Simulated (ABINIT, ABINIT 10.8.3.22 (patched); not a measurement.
# A GW run on BeS (F-43m) in ABINIT, with inputs changed

Aim: change inputs of a GW run on BeS (F-43m) and see what moves.

Calculated with ABINIT 10.8.3.22 (patched build); PBE and many-body steps on it, plane waves.

The database entry behind the starting cell differs from later determinations by our own check (0.1 to 0.3 % short, probably kX units), so it need not match the best structure at ambient conditions.

### Step 1. The starting structure

It takes space group F-43m (No. 216, cubic). Conventional cell: a = 4.850 Å, b = 4.850 Å, c = 4.850 Å, α = 90.00°, β = 90.00°, γ = 90.00°. Be has 4 S at 2.10 Å nearest. S has 4 Be at 2.10 Å nearest. Farther neighbours and most contacts between anions are not listed.

The cell and positions come from the Crystallography Open Database and are kept as given unless a step says otherwise.

### Step 2. Screening, 4×4×4 mesh, 44 bands, screening to 152.4 eV

This step: ABINIT 10.8.3.22 (patched build); RPA screening on PBE, plane waves, norm-conserving pseudopotentials.

The RPA dielectric matrix is built and inverted for each q.

Contents of run.abi:

```
acell 3*1.0 Angstrom
rprim 
  0.000000000000 2.425000000000 2.425000000000
  2.425000000000 -0.000000000000 2.425000000000
  2.425000000000 2.425000000000 -0.000000000000
ntypat 2
znucl 4 16
natom 2
typat 1 2
xred 
  0.000000000000 0.000000000000 0.000000000000
  0.250000000000 0.250000000000 0.250000000000
pp_dirpath "pseudos"
pseudos "Be.upf, S.upf"
ecut 38
ngkpt 4 4 4
nshiftk 1
shiftk 0 0 0
kptopt 1
chksymbreak 0
istwfk *1
occopt 1
irdwfk 1
optdriver 3
nband 44
ecuteps 5.6
inclvkb 2
awtr 1
symchi 1
indata_prefix "in"
outdata_prefix "out"
tmpdata_prefix "tmp"
```

The run is started by

```
abinit run.abi > log
```

What it wrote:

```text
.Version 10.8.3.22 of ABINIT. v10.8.2 released Aug 2026.

 Symmetries : space group F-4 3 m (#216); Bravais cF (face-center cubic)
[... echo of the input left out ...]
== DATASET  1 ==================================================================
-   mpi_nproc: 1, omp_nthreads: -1 (-1 if OMP is not activated)

--- !DatasetInfo
iteration_state: {dtset: 1, }
dimensions: {natom: 2, nkpt: 8, mband: 44, nsppol: 1, nspinor: 1, nspden: 1, mpw: 2180, }
cutoff_energies: {ecut:  38.0, pawecutdg:  -1.0, }
electrons: {nelect:   1.00000000E+01, charge:   0.00000000E+00, occopt:   1.00000000E+00, tsmear:   1.00000000E-02, }

 SCREENING: Calculation of the susceptibility and dielectric matrices

 Based on a program developped by R.W. Godby, V. Olevano, G. Onida, and L. Reining.
 Incorporated in ABINIT by V. Olevano, G.-M. Rignanese, and M. Torrent.
.Using double precision arithmetic ; gwpc =  8

[... cell and pseudopotentials left out ...]
--------------------------------------------------------------------------------

 ==== K-mesh for the wavefunctions ====
 Number of points in the irreducible wedge :     8
[... list of points left out ...]
 Together with 24 symmetry operations and time-reversal symmetry
 yields    64 points in the full Brillouin Zone.

 ==== Q-mesh for the screening function ====
 Number of points in the irreducible wedge :     8
[... list of points left out ...]
 Together with 24 symmetry operations and time-reversal symmetry
 yields    64 points in the full Brillouin Zone.

 setmesh: FFT mesh size selected  =    25x   25x   25
          total number of points  =        15625

 vcoul_init : cutoff-mode = AUXILIARY_FUNCTION
 q-points for optical limit:   1
     1)      0.000010    0.000020    0.000030

- screening: taking advantage of time-reversal symmetry
- Maximum band index for partially occupied states nbvw = 5
- Remaining bands to be divided among processors   nbcw = 39
- Number of bands treated by each node ~39

 Number of electrons calculated from density =   10.0000; Expected =   10.0000
 average of density, n =  0.051956
 r_s =    1.6625
 omega_plasma =   21.9874 [eV]

 calculating chi0 at frequencies [eV] :
  1    0.000000E+00    0.000000E+00
  2    0.000000E+00    2.198744E+01

--------------------------------------------------------------------------------
  q-point number  1        q = ( 0.000000, 0.000000, 0.000000) [r.l.u.]
--------------------------------------------------------------------------------
[... chi0 elements left out ...]
 For q-point:  0.000010 0.000020 0.000030
  dielectric constant =   5.7326
  dielectric constant without local fields =   6.6347

  Average fulfillment of the sum rule on Im[epsilon] for q-point    1 :     66.37  [%]
[... wings left out ...]
  q-point number  2        q = ( 0.250000, 0.000000, 0.000000) [r.l.u.]
--------------------------------------------------------------------------------
[... chi0 elements left out ...]
  Average fulfillment of the sum rule on Im[epsilon] for q-point    2 :     77.81  [%]

 [... 6 further q-points ...]
```

Run time: 7.9 s. Hardware: 1 MPI rank of Arm Neoverse V2, shared host; peak memory 0.16 GiB.

This step gave:

```yaml
eps_infinity_with_local_fields_on_this_mesh_along_the_program_s_q_direction: 5.733
the_same_without_local_fields: 6.635
plasma_frequency: 21.99 eV
plane_waves_in_the_screening_matrix: 113
```

Local fields lower ε∞ by 14 %. On a Γ-centred mesh this coarse the value itself is usually too large, while a short band sum pulls it down.

### Step 3. Base

The self-energy is evaluated for the states that the input lists, and the levels follow from it, in one-shot runs by the linearised quasiparticle equation.

This step: G0W0 on PBE, plane waves, norm-conserving pseudopotentials.

Edit run.abi of step 2 so:

```diff
@@ -23,8 +23,17 @@
 irdwfk 1
-optdriver 3
+optdriver 4
 nband 44
+gwcalctyp 0
+ecutsigx 38
+symsigma 1
+nkptgw 2
+kptgw 
+  0.0000000000 0.0000000000 0.0000000000
+  0.5000000000 0.5000000000 0.0000000000
+bdgw 
+  3 8
+  4 7
 ecuteps 5.6
-inclvkb 2
-awtr 1
-symchi 1
+irdscr 1
+ppmodel 1
 indata_prefix "in"
```

The run is started by

```
abinit run.abi > log
```

What it wrote:

```text
.Version 10.8.3.22 of ABINIT. v10.8.2 released Aug 2026.

 Symmetries : space group F-4 3 m (#216); Bravais cF (face-center cubic)
[... echo of the input left out ...]
== DATASET  1 ==================================================================
-   mpi_nproc: 1, omp_nthreads: -1 (-1 if OMP is not activated)

--- !DatasetInfo
iteration_state: {dtset: 1, }
dimensions: {natom: 2, nkpt: 8, mband: 44, nsppol: 1, nspinor: 1, nspden: 1, mpw: 2180, }
cutoff_energies: {ecut:  38.0, pawecutdg:  -1.0, }
electrons: {nelect:   1.00000000E+01, charge:   0.00000000E+00, occopt:   1.00000000E+00, tsmear:   1.00000000E-02, }

 SIGMA: Calculation of the GW corrections

 Based on a program developped by R.W. Godby, V. Olevano, G. Onida, and L. Reining.
 Incorporated in ABINIT by V. Olevano, G.-M. Rignanese, and M. Torrent.
.Using double precision arithmetic ; gwpc =  8

[... cell and pseudopotentials left out ...]
--------------------------------------------------------------------------------

 ==== K-mesh for the wavefunctions ====
 Number of points in the irreducible wedge :     8
[... list of points left out ...]
 Together with 24 symmetry operations and time-reversal symmetry
 yields    64 points in the full Brillouin Zone.

 ==== Q-mesh for screening function ====
 Number of points in the irreducible wedge :     8
[... list of points left out ...]
 Together with 24 symmetry operations and time-reversal symmetry
 yields    64 points in the full Brillouin Zone.

 vcoul_init : cutoff-mode = AUXILIARY_FUNCTION
 q-points for optical limit:   1
     1)      0.000010    0.000020    0.000030
 setmesh: FFT mesh size selected  =    36x   36x   36
          total number of points  =        46656

 Number of electrons calculated from density =   10.0000; Expected =   10.0000
 average of density, n =  0.051956
 r_s =    1.6625
 omega_plasma =   21.9874 [eV]

 === KS Band Gaps ===
  >>>> For spin  1
   Minimum direct gap =   5.6639 [eV], located at k-point      :   0.0000  0.0000  0.0000
   Fundamental gap    =   3.1135 [eV], Top of valence bands at :   0.0000  0.0000  0.0000
                                       Bottom of conduction at :   0.5000  0.5000  0.0000
 SIGMA fundamental parameters:
 PLASMON POLE MODEL  1
 number of plane-waves for SigmaX                 2109
 number of plane-waves for SigmaC and W            113
 number of plane-waves for wavefunctions          2109
 number of bands                                    44
 number of independent spin polarizations            1
 number of spinorial components                      1
 number of k-points in IBZ                           8
 number of q-points in IBZ                           8
 number of symmetry operations                      24
 number of k-points in BZ                           64
 number of q-points in BZ                           64
 number of frequencies for dSigma/dE                 9
 frequency step for dSigma/dE [eV]                0.25
 number of omega for Sigma on real axis              0
 max omega for Sigma on real axis  [eV]           0.00
 zcut for avoiding poles [eV]                     0.10

 EPSILON^-1 parameters (SCR file):
 dimension of the eps^-1 matrix on file            113
 dimension of the eps^-1 matrix used               113
 number of plane-waves for wavefunctions          2109
 number of bands                                    44
 number of q-points in IBZ                           8
 number of frequencies                               2
 number of real frequencies                          1
 number of imag frequencies                          1

 matrix elements of self-energy operator (all in [eV])

 Perturbative Calculation

--- !SelfEnergy_ee
iteration_state: {dtset: 1, }
kpoint     : [   0.000,    0.000,    0.000, ]
spin       : 1
KS_gap     :    5.664
QP_gap     :    7.462
Delta_QP_KS:    1.798
data: !SigmaeeData |
     Band     E0 <VxcDFT>   SigX SigC(E0)      Z dSigC/dE  Sig(E)    E-E0       E
        3   3.822 -13.734 -16.694   1.961   0.795  -0.257 -14.528  -0.795   3.027
        4   3.822 -13.734 -16.694   1.961   0.795  -0.257 -14.528  -0.795   3.027
        5   3.822 -13.734 -16.694   1.961   0.795  -0.257 -14.528  -0.795   3.027
        6   9.486 -11.063  -5.752  -4.076   0.812  -0.231 -10.060   1.003  10.489
        7   9.486 -11.063  -5.752  -4.076   0.812  -0.231 -10.060   1.003  10.489
        8   9.486 -11.063  -5.752  -4.076   0.812  -0.231 -10.060   1.003  10.489

--- !SelfEnergy_ee
iteration_state: {dtset: 1, }
kpoint     : [   0.500,    0.500,    0.000, ]
spin       : 1
KS_gap     :    5.752
QP_gap     :    7.241
Delta_QP_KS:    1.489
data: !SigmaeeData |
     Band     E0 <VxcDFT>   SigX SigC(E0)      Z dSigC/dE  Sig(E)    E-E0       E
        4   1.183 -12.598 -16.427   2.594   0.786  -0.272 -13.569  -0.971   0.213
        5   1.183 -12.598 -16.427   2.594   0.786  -0.272 -13.569  -0.971   0.213
        6   6.935  -9.342  -5.026  -3.687   0.825  -0.211  -8.823   0.519   7.454
        7   8.740 -10.497  -5.690  -3.850   0.819  -0.221  -9.713   0.784   9.524

== END DATASET(S) ==============================================================
================================================================================

 -outvars: echo values of variables after computation  --------
           etotal      0.0000000000E+00
            nband          44
             nkpt           8
          spgroup         216
 [... the other variables as echoed above ...]

 Calculation completed.
```

Wall time 4.3 s (1 MPI rank); peak memory 0.16 GiB.

This step gave:

| Item | Value |
| --- | --- |
| G0W0 gap on the points computed | 4.427 eV |
| starting gap on the mesh | 3.114 eV |
| k of the valence top | 0, 0, 0 |
| k of the conduction bottom | 0.5, 0.5, 0 |
| Z at the valence top | 0.795 |
| Z at the conduction bottom | 0.825 |
| least direct G0W0 gap on the computed points | 7.241 eV |

The gap on the mesh goes from 3.11 eV to 4.43 eV, a correction of +1.31 eV.

### Step 4. Coulomb singularity

Edit run.abi of step 3 so:

```diff
@@ -38,2 +38,3 @@
 ppmodel 1
+gw_icutcoul 3
 indata_prefix "in"
```

The run is started by

```
abinit run.abi > log
```

What it wrote:

```text
.Version 10.8.3.22 of ABINIT. v10.8.2 released Aug 2026.

 Symmetries : space group F-4 3 m (#216); Bravais cF (face-center cubic)
[... echo of the input left out ...]
== DATASET  1 ==================================================================
-   mpi_nproc: 1, omp_nthreads: -1 (-1 if OMP is not activated)

--- !DatasetInfo
iteration_state: {dtset: 1, }
dimensions: {natom: 2, nkpt: 8, mband: 44, nsppol: 1, nspinor: 1, nspden: 1, mpw: 2180, }
cutoff_energies: {ecut:  38.0, pawecutdg:  -1.0, }
electrons: {nelect:   1.00000000E+01, charge:   0.00000000E+00, occopt:   1.00000000E+00, tsmear:   1.00000000E-02, }

 SIGMA: Calculation of the GW corrections

 Based on a program developped by R.W. Godby, V. Olevano, G. Onida, and L. Reining.
 Incorporated in ABINIT by V. Olevano, G.-M. Rignanese, and M. Torrent.
.Using double precision arithmetic ; gwpc =  8

[... cell and pseudopotentials left out ...]
--------------------------------------------------------------------------------

 ==== K-mesh for the wavefunctions ====
 Number of points in the irreducible wedge :     8
[... list of points left out ...]
 Together with 24 symmetry operations and time-reversal symmetry
 yields    64 points in the full Brillouin Zone.

 ==== Q-mesh for screening function ====
 Number of points in the irreducible wedge :     8
[... list of points left out ...]
 Together with 24 symmetry operations and time-reversal symmetry
 yields    64 points in the full Brillouin Zone.

 vcoul_init : cutoff-mode = CRYSTAL
 q-points for optical limit:   1
     1)      0.000010    0.000020    0.000030
 setmesh: FFT mesh size selected  =    36x   36x   36
          total number of points  =        46656

 Number of electrons calculated from density =   10.0000; Expected =   10.0000
[...]
number of omega for Sigma on real axis              0
 max omega for Sigma on real axis  [eV]           0.00
 zcut for avoiding poles [eV]                     0.10

 EPSILON^-1 parameters (SCR file):
 dimension of the eps^-1 matrix on file            113
 dimension of the eps^-1 matrix used               113
 number of plane-waves for wavefunctions          2109
 number of bands                                    44
 number of q-points in IBZ                           8
 number of frequencies                               2
 number of real frequencies                          1
 number of imag frequencies                          1

 matrix elements of self-energy operator (all in [eV])

 Perturbative Calculation

--- !SelfEnergy_ee
iteration_state: {dtset: 1, }
kpoint     : [   0.000,    0.000,    0.000, ]
spin       : 1
KS_gap     :    5.664
QP_gap     :    7.413
Delta_QP_KS:    1.750
data: !SigmaeeData |
     Band     E0 <VxcDFT>   SigX SigC(E0)      Z dSigC/dE  Sig(E)    E-E0       E
        3   3.822 -13.734 -16.216   1.764   0.802  -0.247 -14.310  -0.576   3.246
        4   3.822 -13.734 -16.216   1.764   0.802  -0.247 -14.310  -0.576   3.246
        5   3.822 -13.734 -16.216   1.764   0.802  -0.247 -14.310  -0.576   3.246
[...]
--- !SelfEnergy_ee
iteration_state: {dtset: 1, }
kpoint     : [   0.500,    0.500,    0.000, ]
spin       : 1
KS_gap     :    5.752
QP_gap     :    7.195
Delta_QP_KS:    1.443
data: !SigmaeeData |
     Band     E0 <VxcDFT>   SigX SigC(E0)      Z dSigC/dE  Sig(E)    E-E0       E
[...]
6   6.935  -9.342  -5.026  -3.490   0.832  -0.201  -8.655   0.687   7.623
        7   8.740 -10.497  -5.690  -3.653   0.826  -0.211  -9.544   0.953   9.693

== END DATASET(S) ==============================================================
================================================================================

 -outvars: echo values of variables after computation  --------
           etotal      0.0000000000E+00
            nband          44
             nkpt           8
          spgroup         216
 [... the other variables as echoed above ...]

 Calculation completed.
```

Wall time 4.2 s (1 MPI rank); peak memory 0.16 GiB.

Numbers from this step:

```
G0W0 gap on the points computed              : 4.377 eV
starting gap on the mesh                     : 3.114 eV
k of the valence top                         : 0, 0, 0
k of the conduction bottom                   : 0.5, 0.5, 0
Z at the valence top                         : 0.802
Z at the conduction bottom                   : 0.832
least direct G0W0 gap on the computed points : 7.196 eV
```

Against G0W0 in ABINIT (4×4×4 mesh, 44 bands, screening to 152.4 eV, Godby-Needs plasmon pole), the gap moves by −0.050 eV.

### Step 5. The runs together

Times are wall times on 1 MPI rank of Arm Neoverse V2, shared host, good to a factor of about two. A run's time includes the screening step that it read.

| run | mesh | bands | screening cutoff (eV) | DFT gap (eV) | gap on the mesh (eV) | direct (eV) | ε∞ used | time |
| --- | --- | --- | --- | --- | --- | --- | --- | --- |
| base | 4×4×4 | 44 | 152.4 | 3.114 | 4.427 | 7.241 | 5.73 | 12 s |
| Coulomb singularity | 4×4×4 | 44 | 152.4 | 3.114 | 4.377 | 7.196 | 5.73 | 12 s |

### Step 6. Outcome

```yaml
base: 4.427 eV
coulomb_singularity: 4.377 eV
known_limits: not at the basis limit; coarse k mesh
```

Coulomb singularity: −0.050 eV against base (keys changed: gw_icutcoul). Bands and cutoff are finite, so the gap is not at the basis limit. The miss can reach some tenths of an eV and take either sign; the mesh is an error of its own. In the G0W0 runs levels were corrected at 2 k points alone, so a gap called «on the mesh» is the least over those, and an edge elsewhere would be missed. The 4×4×4 mesh is coarse for this cell, which bears on the long-range parts of exchange and screening.

[Paths, hosts, dates, memory and timing lines, banners, echoed tables and standing remarks are left out of the program output.]

[Logs are printed without paths, hosts, clocks, repeated set-up lines and the standing remarks that a program may print on its own settings, such as how far it seeks lower states.]

[Runs of the session that timed out or met a known fault of the program may be left out.]

[Hosts, paths, dates, database ids (printed as entryN), source tags and the programs' standing remarks are cut or masked in the printed files.]

[G0W0 gaps are taken among the corrected bands and points alone; a level outside them can change the order at an edge.]

[Where the unnamed code stands beside ABINIT at settings called matched, ABINIT's density can come from a denser mesh and the files from another edition; pairs whose starting gaps differed by over 0.03 eV were left out, so agreement reads better than it is.]
